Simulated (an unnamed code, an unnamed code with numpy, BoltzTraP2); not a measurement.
## NaYS2: Seebeck coefficient, 600 K against p-type doping, fitted and tested on a withheld row

System: NaYS2, 1 Na, 1 Y and 2 S in the cell, space group R-3m. Cell as run: a = 7.006, b = 7.006, c = 7.006 Å, angles 32.8, 32.8, 32.8°, 4 atoms. From the study “Carriers in NaYS2”.

Method: DFT LDA, scalar-relativistic, plane waves, PAW (unnamed code). Settings shared by all rows: cutoff 420 eV, Gaussian occupations. Semilocal functionals usually give gaps that are too small, and light masses that are too light along with them. Spin–orbit coupling is left out, which can shift and split bands of the heavier elements. The cell is held at the given size, where this functional leaves a pressure of -2.7 GPa; gaps, masses and elastic constants belong to that cell.

Boltzmann transport in rigid bands with a constant relaxation time, without phonon drag. Mean of the diagonal.

Results; the value marked ? is withheld:

```tsv
p-type doping (cm⁻³)	Seebeck coefficient, 600 K (μV/K)
1.000e17	923.0
1.000e18	724.6
3.000e18	630.0
1.000e19	526.6
3.000e19	?
1.000e20	331.5
3.000e20	242.9
1.000e21	153.7
```

What Seebeck coefficient, 600 K should the row at p-type doping = 3.000e19 cm⁻³ hold? Fit a suitable law to the other rows.

**Law.** For a non-degenerate semiconductor the Seebeck coefficient moves by (k/e) ln 10 = 198 μV/K for each decade of carriers, a straight line in log10 n. Only rows with |S| over 200 μV/K (a picked bound, near the onset of degeneracy) and past any maximum of |S| are used. In symbols, S = c0 + c1 log10 n, with Seebeck coefficient, 600 K in μV/K.

**Fit.** Least squares on 6 rows: the means are 18.8257 for log10 n and 563.1 for the value; the sums about the means are Sxx = 8.27271 and Sxy = -1620.82. So c1 = Sxy/Sxx = -195.924 and c0 = 563.1 − c1 × 18.8257 = 4251.51.

```tsv
p-type doping (cm⁻³)	log10 n	computed	fit	computed − fit
1.000e17	17	923.0	920.80	2.20
1.000e18	18	724.6	724.88	-0.28
3.000e18	18.477	630.0	631.42	-1.42
1.000e19	19	526.6	528.95	-2.35
1.000e20	20	331.5	333.03	-1.53
3.000e20	20.477	242.9	239.57	3.33
```

The slope is -196 μV/K a decade, 99 % of the non-degenerate 198.

**Prediction.** At p-type doping = 3.000e19 cm⁻³, log10 n = 19.477, so the law predicts 435.50 μV/K. The computed value is 432.7 μV/K, 2.80 below the prediction (0.6 % of it). The row lies between fitted rows, so this is an interpolation. The miss is 1.3 times the rms residual of the fit, 2.08.

Measured cost of this study's runs, whether or not they are used above (unnamed code, LDA, NaYS2, 4 atoms, cutoff 420 eV), all on 2 threads of Arm Neoverse V2, shared host:

| run | k-mesh | dense mesh | runs | wall time |
| --- | --- | --- | --- | --- |
| SCF | 6×6×6 | – | 1 | 1.6 s |
| relaxation of atoms | 9×9×9 | – | 1 | 17 s |
| SCF, dense-mesh levels and bands, from a saved state | 9×9×9 | 15×15×15 | 1 | 18 s |
| SCF and states at listed k-points, from a saved state | 9×9×9 | – | 3 | 5 to 8.3 s each |

[Launcher and loader lines and one remark on files are left out of these logs.]

[Logs are printed without paths, hosts, clocks, repeated set-up lines and the standing remarks that a program may print on its own settings, such as how far it seeks lower states.]

[Hosts, paths, dates, database ids (printed as entryN), source tags and the programs' standing remarks are cut or masked in the printed files.]
